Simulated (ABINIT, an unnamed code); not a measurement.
## AlPO4 (I-4): G0W0 with ABINIT, start to end

How does a plane-wave GW calculation on AlPO4 (I-4) run from the first input to the gap?

Calculated with ABINIT 10.8.3; LDA and many-body steps on it, plane waves.

## 1. Starting point

The structure is tetragonal, space group I-4 (No. 82). The conventional cell has a = 5.021 Å, b = 5.021 Å, c = 7.378 Å, α = 90.00°, β = 90.00°, γ = 90.00°. Nearest to Al lie 4 O at 1.73 Å. Nearest to P lie 4 O at 1.52 Å. O has 1 P at 1.52 Å and 1 Al at 1.73 Å nearest. Farther neighbours and most contacts between anions are not listed.

The cell and positions are those that the Materials Project relaxed with its own functionals (PBE, PBE+U or r2SCAN), kept fixed.

## 2. Ground state

This step: ABINIT 10.8.3; DFT, LDA, plane waves, norm-conserving pseudopotentials.

The ground-state density comes first.

run.abi reads:

```
acell 3*1.0 Angstrom
rprim 
  -2.510356154100 2.510356154100 3.689080783300
  2.510356154100 -2.510356154100 3.689080783300
  2.510356154100 2.510356154100 -3.689080783300
ntypat 3
znucl 13 15 8
natom 6
typat 1 2 3 3 3 3
xred 
  0.000000000000 0.000000000000 0.000000000000
  0.750000000000 0.250000000000 0.500000000000
  0.961978630000 0.598111740000 0.824924340000
  0.862945710000 0.038021370000 0.636133110000
  0.773187400000 0.137054290000 0.175075660000
  0.401888260000 0.226812600000 0.363866890000
pp_dirpath "pseudos"
pseudos "Al.upf, P.upf, O.upf"
ecut 36
ngkpt 6 6 6
nshiftk 1
shiftk 0 0 0
kptopt 1
chksymbreak 0
nband 23
occopt 1
tolvrs 1e-10
nstep 60
prtwf 0
optforces 0
optstress 0
indata_prefix "in"
outdata_prefix "out"
tmpdata_prefix "tmp"
```

The run is started by

```bash
$ OMP_NUM_THREADS=1 mpirun -n 8 abinit run.abi > log
```

Numbers of over 12 decimals in the logs are rounded to 6 here.

Log:

```text
.Version 10.8.3 of ABINIT. v10.8.2 released Aug 2026.

 Symmetries : space group I-4 (# 82); Bravais tI (body-center tetrag.)
================================================================================
 Values of the parameters that define the memory need of the present run
     intxc =       0    ionmov =       0      iscf =       7    lmnmax =       6
     lnmax =       6     mgfft =      54  mpssoang =       3    mqgrid =    3001
     natom =       6  nloc_mem =       1    nspden =       1   nspinor =       1
    nsppol =       1      nsym =       4    n1xccc =    2501    ntypat =       3
    occopt =       1   xclevel =       1
-    mband =          23        mffmem =           1         mkmem =           5
       mpw =        6496          nfft =      157464          nkpt =          36
================================================================================
  Rough estimation (10% accuracy) of disk space for files :
================================================================================

--------------------------------------------------------------------------------
------------- Echo of variables that govern the present computation ------------
--------------------------------------------------------------------------------
 -outvars: echo values of preprocessed input variables --------
            acell      1.8897261259E+00  1.8897261259E+00  1.8897261259E+00 Bohr

      chksymbreak           0
             ecut      3.60000000E+01 Hartree
-          fftalg         312

              ixc       -1012
              kpt      0.00000000E+00  0.00000000E+00  0.00000000E+00
                       1.66666667E-01  0.00000000E+00  0.00000000E+00
                       3.33333333E-01  0.00000000E+00  0.00000000E+00
                       5.00000000E-01  0.00000000E+00  0.00000000E+00
                       1.66666667E-01  1.66666667E-01  0.00000000E+00
                       3.33333333E-01  1.66666667E-01  0.00000000E+00
                       5.00000000E-01  1.66666667E-01  0.00000000E+00
                      -3.33333333E-01  1.66666667E-01  0.00000000E+00
                      -1.66666667E-01  1.66666667E-01  0.00000000E+00
   [... 25 further rows ...]
                      -3.33333333E-01 -3.33333333E-01  3.33333333E-01
                       5.00000000E-01  5.00000000E-01  5.00000000E-01
         kptrlatt        6    0    0      0    6    0      0    0    6
          kptrlen      5.69266273E+01
P           mkmem           5
            natom           6
            nband          23
            ngfft          54      54      54
             nkpt          36
            nstep          60
             nsym           4
           ntypat           3
              occ      2.000000  2.000000  2.000000  2.000000  2.000000  2.000000
                       2.000000  2.000000  2.000000  2.000000  2.000000  2.000000
                       2.000000  2.000000  2.000000  2.000000  0.000000  0.000000
                       0.000000  0.000000  0.000000  0.000000  0.000000
        optforces           0
        optstress           0
            prtwf           0
            rprim     -2.5103561541E+00  2.5103561541E+00  3.6890807833E+00
[...]
spgroup          82

           tolvrs      1.00000000E-10

             xred      0.0000000000E+00  0.0000000000E+00  0.0000000000E+00
[...]
znucl       13.00000   15.00000    8.00000

================================================================================

 chkinp: Checking input parameters for consistency.

================================================================================
== DATASET  1 ==================================================================
-   mpi_nproc: 8, omp_nthreads: 1 (-1 if OMP is not activated)

--- !DatasetInfo
iteration_state: {dtset: 1, }
dimensions: {natom: 6, nkpt: 36, mband: 23, nsppol: 1, nspinor: 1, nspden: 1, mpw: 6496, }
cutoff_energies: {ecut:  36.0, pawecutdg:  -1.0, }
electrons: {nelect:   3.20000000E+01, charge:   0.00000000E+00, occopt:   1.00000000E+00, tsmear:   1.00000000E-02, }

 Real(R)+Recip(G) space primitive vectors, cartesian coordinates (Bohr,Bohr^-1):
 R(1)= -4.7438856  4.7438856  6.9713523  G(1)=  0.0000000  0.1053988  0.0717221
 R(2)=  4.7438856 -4.7438856  6.9713523  G(2)=  0.1053988  0.0000000  0.0717221
 R(3)=  4.7438856  4.7438856 -6.9713523  G(3)=  0.1053988  0.1053988  0.0000000
 Unit cell volume ucvol=  6.2754582E+02 bohr^3
 Angles (23,13,12)=  1.21277272E+02  1.21277272E+02  8.78015798E+01 degrees

 getcut: wavevector=  0.0000  0.0000  0.0000  ngfft=  54  54  54
         ecut(hartree)=     36.000   => boxcut(ratio)=   2.06643

--- Pseudopotential description ------------------------------------------------
- Al Generated using ONCVPSP code by D. R. Hamann
- 13.00000   3.00000  180309                  znucl, zion, pspdat
12 -1012 2 -1 1854                            pspcod,pspxc,lmax,lloc,mmax
     nproj     2     2     2
  pspatm : epsatm=    0.57439143
         --- l  ekb(1:nproj) -->
[...]
pspatm: atomic psp has been read  and splines computed

- P Generated using ONCVPSP code by D. R. Hamann
- 15.00000   5.00000  180309                  znucl, zion, pspdat
12 -1012 2 -1 1298                            pspcod,pspxc,lmax,lloc,mmax
     nproj     2     2     2
  pspatm : epsatm=    7.03163270
         --- l  ekb(1:nproj) -->
[...]
pspatm: atomic psp has been read  and splines computed

- O Generated using ONCVPSP code by D. R. Hamann
-  8.00000   6.00000  201201                  znucl, zion, pspdat
12 -1012 2 -1 926                             pspcod,pspxc,lmax,lloc,mmax
     nproj     2     2     1
  pspatm : epsatm=    6.27558587
         --- l  ekb(1:nproj) -->
[...]
2   -1.033686
 pspatm: atomic psp has been read  and splines computed

   1.04666776E+03                                ecore*ucvol(ha*bohr**3)
--------------------------------------------------------------------------------

_setup2: Arith. and geom. avg. npw (full set) are    6473.745    6473.735

================================================================================

--- !BeginCycle
iteration_state: {dtset: 1, }
solver: {iscf: 7, nstep: 60, nline: 4, wfoptalg: 0, }
tolerances: {tolvrs: 1.00E-10, }

     iter   Etot(hartree)      deltaE(h)  residm     vres2
 ETOT  1  -75.168380563435    -7.517E+01 1.314E-01 1.243E+03
 ETOT  2  -75.283820354497    -1.154E-01 3.278E-02 9.771E+02
 ETOT  3  -75.622072618641    -3.383E-01 1.967E-02 1.403E+01
 ETOT  4  -75.625071722352    -2.999E-03 4.070E-03 8.750E-01
 ETOT  5  -75.625103107481    -3.139E-05 3.706E-03 1.218E-01
 ETOT  6  -75.625115233869    -1.213E-05 1.623E-03 3.483E-03
 ETOT  7  -75.625115351813    -1.179E-07 9.110E-04 1.059E-04
 ETOT  8  -75.625115360427    -8.614E-09 9.992E-04 7.113E-06
 ETOT  9  -75.625115360874    -4.467E-10 4.794E-04 1.961E-07
 ETOT 10  -75.625115360897    -2.321E-11 4.754E-04 2.001E-08
 ETOT 11  -75.625115360896     9.805E-13 2.502E-04 3.881E-09
 ETOT 12  -75.625115360899    -2.672E-12 1.977E-04 2.463E-10
 ETOT 13  -75.625115360897     1.961E-12 1.297E-04 1.106E-11

 At SCF step   13       vres2   =  1.11E-11 < tolvrs=  1.00E-10 =>converged.

--- !ResultsGS
iteration_state: {dtset: 1, }
comment   : Summary of ground state results
lattice_vectors:
- [ -4.7438856,   4.7438856,   6.9713523, ]
- [  4.7438856,  -4.7438856,   6.9713523, ]
- [  4.7438856,   4.7438856,  -6.9713523, ]
lattice_lengths: [   9.67516,    9.67516,    9.67516, ]
lattice_angles: [121.277, 121.277,  87.802, ] # degrees, (23, 13, 12)
lattice_volume:   6.2754582E+02
convergence: {deltae:  1.961E-12, res2:  1.106E-11, residm:  1.297E-04, diffor:  0.000E+00, }
etotal    :  -7.56251154E+01
entropy   :   0.00000000E+00
fermie    :  -4.68312555E-02
cartesian_stress_tensor: null
pressure_GPa: null
xred      :
- [  0.0000E+00,   0.0000E+00,   0.0000E+00, Al]
- [  7.5000E-01,   2.5000E-01,   5.0000E-01,  P]
- [  9.6198E-01,   5.9811E-01,   8.2492E-01,  O]
- [  8.6295E-01,   3.8021E-02,   6.3613E-01,  O]
- [  7.7319E-01,   1.3705E-01,   1.7508E-01,  O]
- [  4.0189E-01,   2.2681E-01,   3.6387E-01,  O]
cartesian_forces: null
force_length_stats: {min: null, max: null, mean: null, }

 Integrated electronic density in atomic spheres:
 ------------------------------------------------
 Atom  Sphere_radius  Integrated_density
[...]
================================================================================

 ----iterations are completed or convergence reached----

 Mean square residual over all n,k,spin=   56.756E-08; max=  12.973E-05
 reduced coordinates (array xred) for    6 atoms
[...]
0.750000000000      0.250000000000      0.500000000000
       0.961978630000      0.598111740000      0.824924340000
       0.862945710000      0.038021370000      0.636133110000
       0.773187400000      0.137054290000      0.175075660000
       0.401888260000      0.226812600000      0.363866890000
 rms dE/dt=  0.0000E+00; max dE/dt=  0.0000E+00; dE/dt below (all hartree)
    1       0.000000000000      0.000000000000      0.000000000000
    2       0.000000000000      0.000000000000      0.000000000000
    3       0.000000000000      0.000000000000      0.000000000000
    4       0.000000000000      0.000000000000      0.000000000000
    5       0.000000000000      0.000000000000      0.000000000000
    6       0.000000000000      0.000000000000      0.000000000000

 cartesian coordinates (angstrom) at end:
    1      0.000000     0.000000     0.000000
    2     -0.000000     2.510356     1.844540
    3      1.157418     2.984289     2.712087
    4     -0.473933     3.667775     0.976994
    5     -1.157418     2.036423     2.712087
    6      0.473933     1.352938     0.976994
 length scales=  1.889726125908  1.889726125908  1.889726125908 bohr
              =  1.000000000000  1.000000000000  1.000000000000 angstroms
 prteigrs : about to open file out_EIG
 Fermi (or HOMO) energy (hartree) =  -0.04683   Average Vxc (hartree)=  -0.31087
 Eigenvalues (hartree) for nkpt=  36  k points:
 kpt#   1, nband= 23, wtk=  0.00463, kpt=  0.0000  0.0000  0.0000 (reduced coord)
  -0.78131   -0.67658   -0.67658   -0.67439   -0.38125   -0.25715   -0.25715   -0.24856
  -0.14400   -0.13045   -0.11265   -0.11265   -0.11070   -0.06760   -0.04683   -0.04683
   0.16169    0.27090    0.32930    0.32930    0.33425    0.38148    0.38148
 prteigrs : prtvol=0 or 1, do not print more k-points.

--- !EnergyTerms
iteration_state     : {dtset: 1, }
comment             : Components of total free energy in Hartree
kinetic             :  4.92433585021654E+01
hartree             :  3.35434150808002E+01
xc                  : -2.00017339131023E+01
Ewald energy        : -3.66273897850139E+01
psp_core            :  1.66787464931213E+00
local_psp           : -9.34464715503378E+01
non_local_psp       : -1.00041683447206E+01
total_energy        : -7.56251153608968E+01
total_energy_eV     : -2.05786422398223E+03
band_energy         : -9.51394909618839E+00

== END DATASET(S) ==============================================================
================================================================================

 -outvars: echo values of variables after computation  --------
           etotal     -7.5625115361E+01
            nband          23
             nkpt          36
          spgroup          82
 [... the other variables as echoed above ...]

 Calculation completed.
```

It took 23 s on 8 MPI ranks of AMD EPYC 9R45, shared host; peak memory 0.9 GiB.

This step gave:

* total energy: -2057.8642 eV
* gap: 5.674 eV
* k of the valence top: 0, 0, 0
* k of the conduction bottom: 0, 0, 0
* least direct gap: 5.674 eV

The gap is direct, at Γ.

(Part 1 of 3 ends here.)

[Paths, hosts, dates, memory and timing lines, banners, echoed tables and standing remarks are left out of the program output.]

[Logs are printed without paths, hosts, clocks, repeated set-up lines and the standing remarks that a program may print on its own settings, such as how far it seeks lower states.]

[Runs of the session that timed out or met a known fault of the program may be left out.]

[Hosts, paths, dates, database ids (printed as entryN), source tags and the programs' standing remarks are cut or masked in the printed files.]

[G0W0 gaps are taken among the corrected bands and points alone; a level outside them can change the order at an edge.]

[Where the unnamed code stands beside ABINIT at settings called matched, ABINIT's density can come from a denser mesh and the files from another edition; pairs whose starting gaps differed by over 0.03 eV were left out, so agreement reads better than it is.]
